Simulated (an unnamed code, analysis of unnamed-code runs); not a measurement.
# TaAlO4 (C2/m), nudged elastic band: V_O hop (2.6 Å) (q = +2), part 3 of 3

How high is the barrier when O changes place in TaAlO4 (C2/m)? The case: V_O hop (2.6 Å), charge +2, in a cell of 48 host atoms with 1 O taken out.

unnamed code; plane-wave PAW DFT, LDA; nudged elastic band between two relaxed defect structures at fixed charge in a uniform background.

So far: Set-up; Relaxation of the start point, charge +2; Relaxation of the end point, charge +2.

### 4. Nudged elastic band, charge +2

7 movable images are laid between the ends on straight lines. Each image feels the true force across the path and a spring force along it. The highest image is set to climb to the top of the path.

This step: plane-wave PAW DFT, LDA; nudged elastic band between two relaxed defect structures at fixed charge in a uniform background.

The input, qp2.neb/input.yaml:

```yaml
crystal:
  lattice:
    - [-1.95138912, 3.74990732, 6.0985647]
    - [10.10038375, 0.0, 6.10059767]
    - [12.05177288, 3.74990732, 0.00203297]
  atoms:
    - { symbol: Ta, position: [0.06515063, 0.17040841, 0.43697776] }
    - { symbol: Ta, position: [0.05825918, 0.1597901, 0.94174319] }
    - { symbol: Ta, position: [0.57114184, 0.6658439, 0.42882539] }
    - { symbol: Ta, position: [0.56283151, 0.67274979, 0.93464406] }
    - { symbol: Ta, position: [0.43828604, 0.33231085, 0.06419711] }
    - { symbol: Ta, position: [0.43512212, 0.33284587, 0.56469011] }
    - { symbol: Ta, position: [0.93595456, 0.82874082, 0.06388756] }
    - { symbol: Ta, position: [0.9355182, 0.83500796, 0.56151037] }
    - { symbol: Al, position: [0.31022884, 0.51190493, 0.1902673] }
    - { symbol: Al, position: [0.29821983, 0.49129123, 0.70163103] }
    - { symbol: Al, position: [0.81133799, 0.00920768, 0.1891525] }
    - { symbol: Al, position: [0.80955318, 0.01258956, 0.68959883] }
    - { symbol: Al, position: [0.16716917, 1.02221774, 0.28451756] }
    - { symbol: Al, position: [0.19023056, 0.98900443, 0.80956777] }
    - { symbol: Al, position: [0.69209882, 0.48543304, 0.30770797] }
    - { symbol: Al, position: [0.71530653, 0.47399617, 0.83270415] }
    - { symbol: O, position: [0.28868318, 0.92040621, 0.22631747] }
    - { symbol: O, position: [0.28010893, 0.9220593, 0.71968283] }
    - { symbol: O, position: [0.78031695, 0.41782803, 0.21949239] }
    - { symbol: O, position: [0.77365678, 0.43539087, 0.71127061] }
    - { symbol: O, position: [0.22086751, 0.58163047, 0.28151763] }
    - { symbol: O, position: [0.20480663, 0.56103596, 0.79492101] }
    - { symbol: O, position: [0.72557448, 0.07763677, 0.27418517] }
    - { symbol: O, position: [0.7183209, 0.08422469, 0.77895155] }
    - { symbol: O, position: [0.40463655, 0.45941607, 0.09821042] }
    - { symbol: O, position: [0.41075109, 0.47791246, 0.58897504] }
    - { symbol: O, position: [0.90544586, 0.96513709, 0.09462324] }
    - { symbol: O, position: [0.90151994, 0.96251874, 0.59511387] }
    - { symbol: O, position: [0.10055035, 0.03115784, 0.41046673] }
    - { symbol: O, position: [0.09544337, 0.03666638, 0.90442386] }
    - { symbol: O, position: [0.60257059, 0.54040786, 0.39721165] }
    - { symbol: O, position: [0.58937301, 0.54241601, 0.89923555] }
    - { symbol: O, position: [0.33002364, 0.14211591, 0.21574936] }
    - { symbol: O, position: [0.30670085, 0.16888442, 0.69307444] }
    - { symbol: O, position: [0.80875628, 0.66330348, 0.19103546] }
    - { symbol: O, position: [0.78395046, 0.68812819, 0.66969923] }
    - { symbol: O, position: [0.19132143, 0.33681592, 0.30689521] }
    - { symbol: O, position: [0.18993446, 0.32078225, 0.81000889] }
    - { symbol: O, position: [0.69762387, 0.83521253, 0.30240427] }
    - { symbol: O, position: [0.69291916, 0.83524335, 0.80850012] }
    - { symbol: O, position: [0.09075783, 0.79276905, 0.44775829] }
    - { symbol: O, position: [0.05935146, 0.79775182, 0.94045892] }
    - { symbol: O, position: [0.55818513, 0.2983779, 0.44163502] }
    - { symbol: O, position: [0.55195459, 0.33177125, 0.90883872] }
    - { symbol: O, position: [0.44000136, 0.70203948, 0.06006626] }
    - { symbol: O, position: [0.93885315, 0.20348642, 0.06102131] }
    - { symbol: O, position: [0.93974789, 0.20229108, 0.55981211] }
total_charge: 2
basis:
  ecutwfc: 420
  xc_grid: 2
hamiltonian:
  xc: lda
kpoints:
  mp_grid: { grid: [1, 1, 1] }
scf:
  occupations: { method: fixed }
  max_iter: 60
output:
  forces: true
neb:
  images: 7
  f_tol: 0.03
  climbing: true
  initial_path: linear
  max_iterations: 45
  order_check: false
  final_atoms:
    - { symbol: Ta, position: [0.06354437, 0.16727451, 0.43665593] }
    - { symbol: Ta, position: [0.07362192, 0.17515617, 0.92651954] }
    - { symbol: Ta, position: [0.57494548, 0.68425391, 0.42520084] }
[... 2 atom lines left out ...]
    - { symbol: Ta, position: [0.44517331, 0.31651911, 0.5549134] }
[... 3 atom lines left out ...]
    - { symbol: Al, position: [0.3017559, 0.52009384, 0.69839357] }
[... 2 atom lines left out ...]
    - { symbol: Al, position: [0.18913346, 0.99244224, 0.30519868] }
[... 2 atom lines left out ...]
    - { symbol: Al, position: [0.69496124, 0.48661418, 0.81102887] }
    - { symbol: O, position: [0.28717555, 0.92193366, 0.21383529] }
[... 2 atom lines left out ...]
    - { symbol: O, position: [0.78632029, 0.42280223, 0.7129605] }
[... 5 atom lines left out ...]
    - { symbol: O, position: [0.44031354, 0.68889572, 0.55984312] }
[... 4 atom lines left out ...]
    - { symbol: O, position: [0.57691016, 0.5256348, 0.42318608] }
[... 6 atom lines left out ...]
    - { symbol: O, position: [0.21079581, 0.33595072, 0.78933672] }
[... 2 atom lines left out ...]
    - { symbol: O, position: [0.06570718, 0.79687426, 0.43882197] }
[... 2 atom lines left out ...]
    - { symbol: O, position: [0.56132609, 0.30125323, 0.93444754] }
[... 2 atom lines left out ...]
    - { symbol: O, position: [0.93225144, 0.20396606, 0.55939984] }
```

Started as:

```
$ dft run input.yaml --threads 4 --pin off --max-ram 7536MiB --backend cpu --events-out ev --progress --plain --runs-dir out
```

Numbers of over 12 decimals in the logs are rounded to 6 here.

Output:

```text
[...]
Warning: neb: disabling space-group detection — the band's intermediate images generally break the endpoint symmetry, so no spatial operation reduces the k-mesh or symmetrises the density, except that a semilocal band can use its path's symmetry ahead of [...]
[...]
parallel-image band execution: 2 concurrent image workers
NEB image 0
Crystal: 47 atoms, lattice volume = 551.255 Å³
Basis set: ecut = 420 eV, 10815 PW (Γ), exchange–correlation on 100×160×180 points (8 copies of the dense FFT grid, shifted against one another)
Bands: 203, of which v1, the nominal top of the filled ones, is band 156 counted from 1 (155 counted from 0)
Symmetry: 1 space group operations
k-points: 1
[...]
SCF iter   1: F=—  HF=-98857.748897 eV  |F-HF|=—  |Δ(HF+E_count)|=         —  Δρ=1.27e-2  dr2=1.85e0  ethr=1.77e-3  ⟨swp⟩=6.0  Hψ=645  notcnv=0  defer=45
[...]
SCF iter  11: F=-98857.288019 eV  HF=-98857.288019 eV  |F-HF|=3.18e-8  |Δ(HF+E_count)|=   1.66e-8  Δρ=3.84e-6  dr2=9.37e-8  ethr=3.21e-11  ⟨swp⟩=3.0  Hψ=668  notcnv=0
SCF 1 converged in 11 iterations: F = -98857.288019 eV  dr2 = 9.37e-8
[...]
NSCF: frozen V_eff on 1 k-points
NEB image 8
SCF iter   1: F=—  HF=-98857.217032 eV  |F-HF|=—  |Δ(HF+E_count)|=         —  Δρ=1.24e-2  dr2=1.83e0  ethr=1.77e-3  ⟨swp⟩=5.0  Hψ=685  notcnv=0  defer=45
[...]
SCF iter  11: F=-98856.714511 eV  HF=-98856.714511 eV  |F-HF|=6.02e-9  |Δ(HF+E_count)|=   1.06e-7  Δρ=1.92e-6  dr2=2.79e-8  ethr=3.21e-11  ⟨swp⟩=3.0  Hψ=752  notcnv=0
SCF 2 converged in 11 iterations: F = -98856.714511 eV  dr2 = 2.79e-8
[...]
NEB end point (image 0): max|allowed force component| = 5.596e-3 eV/Å (the criterion of neb.relax_end_points is 1.000e-2)
NEB end point (image 8): max|allowed force component| = 8.132e-3 eV/Å (the criterion of neb.relax_end_points is 1.000e-2)
NEB image 1
SCF iter   1: F=—  HF=-98857.103800 eV  |F-HF|=—  |Δ(HF+E_count)|=         —  Δρ=1.28e-2  dr2=1.75e0  ethr=1.77e-3  ⟨swp⟩=6.0  Hψ=741  notcnv=0  defer=45
[...]
SCF iter  12: F=-98856.658975 eV  HF=-98856.658975 eV  |F-HF|=6.11e-10  |Δ(HF+E_count)|=   1.14e-8  Δρ=1.33e-6  dr2=1.31e-8  ethr=3.21e-11  ⟨swp⟩=4.0  Hψ=593  notcnv=0
SCF 3 converged in 12 iterations: F = -98856.658975 eV  dr2 = 1.31e-8
NEB image 2
SCF iter   1: F=—  HF=-98855.993982 eV  |F-HF|=—  |Δ(HF+E_count)|=         —  Δρ=1.29e-2  dr2=1.70e0  ethr=1.77e-3  ⟨swp⟩=6.0  Hψ=752  notcnv=0  defer=44
[...]
SCF iter  11: F=-98855.554339 eV  HF=-98855.554339 eV  |F-HF|=1.47e-8  |Δ(HF+E_count)|=   5.74e-8  Δρ=3.56e-6  dr2=9.13e-8  ethr=3.21e-11  ⟨swp⟩=3.0  Hψ=728  notcnv=0
SCF 4 converged in 11 iterations: F = -98855.554339 eV  dr2 = 9.13e-8
NEB image 3
SCF iter   1: F=—  HF=-98855.019845 eV  |F-HF|=—  |Δ(HF+E_count)|=         —  Δρ=1.29e-2  dr2=1.68e0  ethr=1.77e-3  ⟨swp⟩=6.0  Hψ=751  notcnv=0  defer=45
[...]
SCF iter  11: F=-98854.572776 eV  HF=-98854.572776 eV  |F-HF|=7.23e-9  |Δ(HF+E_count)|=   4.91e-8  Δρ=3.17e-6  dr2=7.51e-8  ethr=3.21e-11  ⟨swp⟩=3.0  Hψ=730  notcnv=0
SCF 5 converged in 11 iterations: F = -98854.572776 eV  dr2 = 7.51e-8
NEB image 4
SCF iter   1: F=—  HF=-98854.558763 eV  |F-HF|=—  |Δ(HF+E_count)|=         —  Δρ=1.26e-2  dr2=1.68e0  ethr=1.77e-3  ⟨swp⟩=5.0  Hψ=659  notcnv=0  defer=45
[...]
SCF iter  11: F=-98854.100243 eV  HF=-98854.100243 eV  |F-HF|=1.16e-9  |Δ(HF+E_count)|=   2.40e-8  Δρ=2.18e-6  dr2=3.44e-8  ethr=3.21e-11  ⟨swp⟩=3.0  Hψ=758  notcnv=0
SCF 6 converged in 11 iterations: F = -98854.100243 eV  dr2 = 3.44e-8
NEB image 5
SCF iter   1: F=—  HF=-98854.879241 eV  |F-HF|=—  |Δ(HF+E_count)|=         —  Δρ=1.28e-2  dr2=1.77e0  ethr=1.77e-3  ⟨swp⟩=6.0  Hψ=749  notcnv=0  defer=44
[...]
SCF iter  11: F=-98854.377469 eV  HF=-98854.377469 eV  |F-HF|=7.77e-9  |Δ(HF+E_count)|=   6.06e-8  Δρ=1.89e-6  dr2=2.76e-8  ethr=3.21e-11  ⟨swp⟩=3.0  Hψ=743  notcnv=0
SCF 7 converged in 11 iterations: F = -98854.377469 eV  dr2 = 2.76e-8
NEB image 6
SCF iter   1: F=—  HF=-98855.807996 eV  |F-HF|=—  |Δ(HF+E_count)|=         —  Δρ=1.28e-2  dr2=1.83e0  ethr=1.77e-3  ⟨swp⟩=6.0  Hψ=749  notcnv=0  defer=44
[...]
SCF iter  11: F=-98855.288989 eV  HF=-98855.288989 eV  |F-HF|=9.59e-9  |Δ(HF+E_count)|=   7.37e-8  Δρ=1.87e-6  dr2=2.68e-8  ethr=3.21e-11  ⟨swp⟩=3.0  Hψ=741  notcnv=0
SCF 8 converged in 11 iterations: F = -98855.288989 eV  dr2 = 2.68e-8
NEB image 7
SCF iter   1: F=—  HF=-98856.802426 eV  |F-HF|=—  |Δ(HF+E_count)|=         —  Δρ=1.26e-2  dr2=1.84e0  ethr=1.77e-3  ⟨swp⟩=6.0  Hψ=751  notcnv=0  defer=44
[...]
SCF iter  11: F=-98856.284873 eV  HF=-98856.284873 eV  |F-HF|=8.59e-9  |Δ(HF+E_count)|=   9.62e-8  Δρ=1.88e-6  dr2=2.71e-8  ethr=3.21e-11  ⟨swp⟩=3.0  Hψ=742  notcnv=0
SCF 9 converged in 11 iterations: F = -98856.284873 eV  dr2 = 2.71e-8
NEB iter   1: max|band force component| = 3.579e0 eV/Å  barrier→ = 3.1878 eV  barrier← = 2.6143 eV  Δτ_max = 0.1324 Å  (100 SCF iters)
NEB image 1
[...]
iter 1 solved again at ethr=4.46e-5 eV; its pass at ethr=3.10e-3 eV (dr2=1.39e-1 eV) is discarded
[...]
SCF iter   9: F=-98856.924627 eV  HF=-98856.924627 eV  |F-HF|=5.18e-9  |Δ(HF+E_count)|=   4.40e-8  Δρ=2.89e-6  dr2=5.46e-8  ethr=3.21e-11  ⟨swp⟩=3.0  Hψ=744  notcnv=0
SCF 10 converged in 9 iterations: F = -98856.924627 eV  dr2 = 5.46e-8
NEB image 2
[...]
SCF iter  10: F=-98856.034477 eV  HF=-98856.034477 eV  |F-HF|=2.84e-8  |Δ(HF+E_count)|=   3.29e-8  Δρ=3.16e-6  dr2=5.10e-8  ethr=3.21e-11  ⟨swp⟩=4.0  Hψ=635  notcnv=0
SCF 11 converged in 10 iterations: F = -98856.034477 eV  dr2 = 5.10e-8
NEB image 3
[...]
SCF iter  10: F=-98855.258224 eV  HF=-98855.258224 eV  |F-HF|=3.19e-8  |Δ(HF+E_count)|=   4.42e-8  Δρ=3.51e-6  dr2=6.32e-8  ethr=3.21e-11  ⟨swp⟩=4.0  Hψ=633  notcnv=0
SCF 12 converged in 10 iterations: F = -98855.258224 eV  dr2 = 6.32e-8
NEB image 4
[...]
SCF iter  10: F=-98854.898590 eV  HF=-98854.898590 eV  |F-HF|=3.83e-8  |Δ(HF+E_count)|=   5.48e-8  Δρ=3.88e-6  dr2=7.59e-8  ethr=3.21e-11  ⟨swp⟩=4.0  Hψ=632  notcnv=0
SCF 13 converged in 10 iterations: F = -98854.898590 eV  dr2 = 7.59e-8
NEB image 5
[...]
SCF iter  10: F=-98855.076555 eV  HF=-98855.076555 eV  |F-HF|=4.97e-8  |Δ(HF+E_count)|=   5.33e-8  Δρ=4.17e-6  dr2=8.62e-8  ethr=3.21e-11  ⟨swp⟩=4.0  Hψ=632  notcnv=0
SCF 14 converged in 10 iterations: F = -98855.076555 eV  dr2 = 8.62e-8
NEB image 6
[...]
NEB image 1
[...]
SCF iter   6: F=-98857.116392 eV  HF=-98857.116392 eV  |F-HF|=9.34e-9  |Δ(HF+E_count)|=   8.20e-8  Δρ=2.38e-6  dr2=3.94e-8  ethr=3.21e-11  ⟨swp⟩=3.0  Hψ=726  notcnv=0
SCF 52 converged in 6 iterations: F = -98857.116392 eV  dr2 = 3.94e-8
NEB image 2
[...]
SCF iter   6: F=-98856.332936 eV  HF=-98856.332936 eV  |F-HF|=1.23e-8  |Δ(HF+E_count)|=   1.05e-7  Δρ=2.62e-6  dr2=4.85e-8  ethr=3.21e-11  ⟨swp⟩=3.0  Hψ=746  notcnv=0
SCF 53 converged in 6 iterations: F = -98856.332936 eV  dr2 = 4.85e-8
NEB image 3
[...]
SCF iter   6: F=-98855.533727 eV  HF=-98855.533727 eV  |F-HF|=6.13e-9  |Δ(HF+E_count)|=   1.18e-7  Δρ=2.48e-6  dr2=4.11e-8  ethr=3.21e-11  ⟨swp⟩=3.0  Hψ=773  notcnv=0
SCF 54 converged in 6 iterations: F = -98855.533727 eV  dr2 = 4.11e-8
NEB image 4
[...]
SCF iter   6: F=-98855.233563 eV  HF=-98855.233563 eV  |F-HF|=6.29e-9  |Δ(HF+E_count)|=   1.73e-7  Δρ=2.82e-6  dr2=5.11e-8  ethr=3.21e-11  ⟨swp⟩=3.0  Hψ=780  notcnv=0
SCF 55 converged in 6 iterations: F = -98855.233563 eV  dr2 = 5.11e-8
NEB image 5
[...]
SCF iter   6: F=-98855.497866 eV  HF=-98855.497866 eV  |F-HF|=4.66e-9  |Δ(HF+E_count)|=   1.20e-7  Δρ=2.34e-6  dr2=3.79e-8  ethr=3.21e-11  ⟨swp⟩=3.0  Hψ=777  notcnv=0
SCF 56 converged in 6 iterations: F = -98855.497866 eV  dr2 = 3.79e-8
NEB image 6
[...]
SCF iter   6: F=-98856.133174 eV  HF=-98856.133174 eV  |F-HF|=4.69e-9  |Δ(HF+E_count)|=   9.98e-8  Δρ=2.23e-6  dr2=3.61e-8  ethr=3.21e-11  ⟨swp⟩=3.0  Hψ=761  notcnv=0
SCF 57 converged in 6 iterations: F = -98856.133174 eV  dr2 = 3.61e-8
NEB image 7
[...]
SCF iter   6: F=-98856.609127 eV  HF=-98856.609127 eV  |F-HF|=3.91e-9  |Δ(HF+E_count)|=   7.79e-8  Δρ=2.10e-6  dr2=3.03e-8  ethr=3.21e-11  ⟨swp⟩=3.0  Hψ=699  notcnv=0
SCF 58 converged in 6 iterations: F = -98856.609127 eV  dr2 = 3.03e-8
NEB image 1
[...]
NEB image 2
[...]
NEB image 3
[...]
NEB image 5
[...]
NEB image 6
[...]
NEB image 7
[...]
NEB image 4
[...]
the band table was solved once a step of the walk had ended and its energy, with any forces and stress, was formed, with the checks that follow a solve (979 applications of the Hamiltonian). They found nothing against the state; [...]
NEB iter   8: max|band force component| = 2.071e-2 eV/Å  barrier→ = 2.0545 eV  barrier← = 1.4809 eV  CI = image 4  Δτ_max = 0.0000 Å  (42 SCF iters)
SCF converged after 6 iterations
Free energy (F): -98855.233563 eV
[...]
Internal energy: -98855.233563 eV  (E = F + TS)
E sigma→0 (E₀):  -98855.233563 eV
Fermi energy:    6.897561 eV
[...]
--- Forces (eV/Å), atoms counted from 1 ---
  atom   1  Ta    -0.00196799    -0.00186130     0.00084436
  atom   2  Ta     0.00625582    -0.00014329     0.00538103
  atom   3  Ta     0.00118487    -0.00008812    -0.00473911
  [... 2 atoms left out ...]
  atom   6  Ta     0.01159695    -0.00002182    -0.00623089
  [... 3 atoms left out ...]
  atom  10  Al     0.00417243    -0.00008729    -0.01595624
  [... 2 atoms left out ...]
  atom  13  Al     0.00320679    -0.00799933    -0.00500513
  [... 2 atoms left out ...]
  atom  16  Al     0.00311467     0.00792588    -0.00512592
  atom  17  O     -0.00558702    -0.00728250     0.00435199
  [... 2 atoms left out ...]
  atom  20  O     -0.00556494     0.00745657     0.00433619
  [... 5 atoms left out ...]
  atom  26  O      0.00596720     0.00008016    -0.00109235
  [... 14 atoms left out ...]
  atom  41  O      0.00208365    -0.00298728     0.00137669
  [... 2 atoms left out ...]
  atom  44  O      0.00220783     0.00295192     0.00142068
  [... 3 atoms left out ...]
  max |Σ_I F_I| component: 1.43e-4 eV/Å
--- Band table (eV) ---
[...]
this run last wrote the band of iteration 8 to <dir>
--- NEB band (9 images, 8 band iterations, 502 SCF iterations) ---
  forward barrier  = 2.054456 eV
  backward barrier = 1.480948 eV
  climbing image's point = of an order that was not read
  energies are F+E_penalty+E_count in eV, relative to image 0
  image     s (Å)  Δ vs image 0  max|band force component| (eV/Å)
      0    0.0000      0.000000                                 —
      1    0.3906      0.171627                          1.826e-2
      2    0.7811      0.955083                          1.706e-2
      3    1.1716      1.754292                          2.071e-2
  *   4    1.5619      2.054456                          2.070e-2
      5    1.9164      1.790153                          2.052e-2
      6    2.2710      1.154845                          1.833e-2
      7    2.6257      0.678892                          1.868e-2
      8    2.9804      0.573508                                 —
  climbing-image geometry (image 4):
  cell:  # Å, volume = 551.2550 Å³
    - [-1.95138912, 3.74990732, 6.0985647]
    - [10.10038375, 0.0, 6.10059767]
    - [12.05177288, 3.74990732, 0.00203297]
  atoms:
    - { symbol: Ta, position: [0.063181, 0.165717, 0.438616] }
    - { symbol: Ta, position: [0.072818, 0.172271, 0.927164] }
    - { symbol: Ta, position: [0.579377, 0.678212, 0.420607] }
    - { symbol: Ta, position: [0.561365, 0.667534, 0.936801] }
    - { symbol: Ta, position: [0.438287, 0.324775, 0.071424] }
    - { symbol: Ta, position: [0.441127, 0.322911, 0.558854] }
    - { symbol: Ta, position: [0.934735, 0.834142, 0.065245] }
    - { symbol: Ta, position: [0.928556, 0.834509, 0.561689] }
    - { symbol: Al, position: [0.301034, 0.515024, 0.183765] }
    - { symbol: Al, position: [0.292725, 0.500105, 0.707257] }
    - { symbol: Al, position: [0.815071, 0.018177, 0.184903] }
    - { symbol: Al, position: [0.816216, -0.000158, 0.698946] }
    - { symbol: Al, position: [0.173204, 1.008623, 0.291199] }
    - { symbol: Al, position: [0.189139, 0.986373, 0.810841] }
    - { symbol: Al, position: [0.692987, 0.490256, 0.306995] }
    - { symbol: Al, position: [0.708786, 0.473046, 0.826781] }
    - { symbol: O, position: [0.295965, 0.950214, 0.197249] }
    - { symbol: O, position: [0.279034, 0.921588, 0.720947] }
    - { symbol: O, position: [0.778654, 0.417146, 0.221327] }
    - { symbol: O, position: [0.802727, 0.443449, 0.704016] }
    - { symbol: O, position: [0.218879, 0.583644, 0.279875] }
    - { symbol: O, position: [0.202440, 0.555030, 0.797540] }
    - { symbol: O, position: [0.722364, 0.083586, 0.277614] }
    - { symbol: O, position: [0.720105, 0.082418, 0.781102] }
    - { symbol: O, position: [0.400185, 0.463823, 0.094419] }
    - { symbol: O, position: [0.429279, 0.588345, 0.570689] }
    - { symbol: O, position: [0.912739, 0.975499, 0.087241] }
    - { symbol: O, position: [0.905562, 0.958448, 0.599794] }
    - { symbol: O, position: [0.106454, 0.023072, 0.416614] }
    - { symbol: O, position: [0.097094, 0.035495, 0.902886] }
    - { symbol: O, position: [0.589048, 0.528546, 0.410936] }
    - { symbol: O, position: [0.583367, 0.546157, 0.893530] }
    - { symbol: O, position: [0.331707, 0.135427, 0.224271] }
    - { symbol: O, position: [0.309988, 0.163879, 0.689993] }
    - { symbol: O, position: [0.804743, 0.669287, 0.195239] }
    - { symbol: O, position: [0.775709, 0.691426, 0.668273] }
    - { symbol: O, position: [0.185374, 0.337500, 0.305666] }
    - { symbol: O, position: [0.215329, 0.321191, 0.784647] }
    - { symbol: O, position: [0.707702, 0.843175, 0.292274] }
    - { symbol: O, position: [0.694316, 0.828559, 0.814606] }
    - { symbol: O, position: [0.062501, 0.804783, 0.438418] }
    - { symbol: O, position: [0.057446, 0.796396, 0.942534] }
    - { symbol: O, position: [0.548954, 0.283033, 0.451027] }
    - { symbol: O, position: [0.561562, 0.305727, 0.937474] }
    - { symbol: O, position: [0.440087, 0.694460, 0.067810] }
    - { symbol: O, position: [0.944834, 0.209358, 0.055148] }
    - { symbol: O, position: [0.932171, 0.202376, 0.559894] }
```

It took 74 s on 4 threads of AMD EPYC 9R45, shared host; peak memory 1.3 GiB; 4.1 min of CPU time.

Images along the path:

```
image  path (Å)  energy (eV)      O26: x, y, z (Å)
    0     0.000       0.0000  11.124, 3.749, 5.422
    1     0.391       0.1716  11.210, 3.749, 5.562
    2     0.781       0.9551  11.438, 3.750, 5.772
    3     1.172       1.7543  11.703, 3.750, 5.986
    4     1.562       2.0545  11.983, 3.750, 6.208
    5     1.916       1.7902  12.249, 3.750, 6.413
    6     2.271       1.1548  12.512, 3.750, 6.613
    7     2.626       0.6789  12.740, 3.750, 6.794
    8     2.980       0.5735  12.846, 3.750, 6.889
```

Numbers from this step:

```yaml
free_energy: -98855.2336 eV
barrier_forward: 2.054 eV
barrier_backward: 1.481 eV
end_less_start: 0.5735 eV
hop_length: 2.263 Å
```

Track of the atom that was set to move:

```csv
image,x (Å),y (Å),z (Å),nearest neighbour,distance (Å)
0,11.12,3.749,5.422,Al,1.816
1,11.21,3.749,5.562,Al,1.809
2,11.44,3.75,5.772,Al,1.762
3,11.7,3.75,5.986,Al,1.719
4,11.98,3.75,6.208,Al,1.709
5,12.25,3.75,6.413,Al,1.731
6,12.51,3.75,6.613,Al,1.787
7,12.74,3.75,6.794,Al,1.856
8,12.85,3.75,6.889,Al,1.889
```

The band met its tolerance of 0.03 eV/Å after 8 iterations, with image 4 on top (the start counts as 0). O26, which moves farthest between the ends, has 1 Al at 1.82 Å and 1 Ta at 1.95 Å nearest at the start and 1 Al at 1.71 Å and 1 Ta at 1.89 Å at the top.

### 5. What came out

| Property | Result |
| --- | --- |
| barrier forward | 2.05 eV |
| barrier backward | 1.48 eV |
| end less start | 0.57 eV |
| hop length | 2.26 Å |
| band iterations, as the log counts them | 8 |

The top of the band lies 2.05 eV above the start and 1.48 eV above the end. The ends differ by 0.57 eV, so they aren't like places or like states; the smaller barrier is only the way out of the higher one. With an assumed prefactor of 1e13 per second it gives one hop a second along this one path at about 800 K; whether such hops link up through the crystal wasn't checked. At the top O26 stands 1.71 Å from its nearest Al, 0.11 Å closer than at the start. The order of the top as a saddle was not checked for all atoms, so a bent path could be lower. No image-charge correction is applied; it largely cancels along a path if the charge stays localised alike. Keep in mind: sampling at the zone centre alone can move energies of charged and open-shell states by tenths of an eV or more in cells of this size; periodic copies of the defect are only 7.4 Å apart; spin–orbit coupling, which can matter with heavy atoms, is left out.

[Logs are printed without paths, hosts, clocks, repeated set-up lines and the standing remarks that a program may print on its own settings, such as how far it seeks lower states.]

[Hosts, paths, dates, database ids (printed as entryN), source tags and the programs' standing remarks are cut or masked in the printed files.]
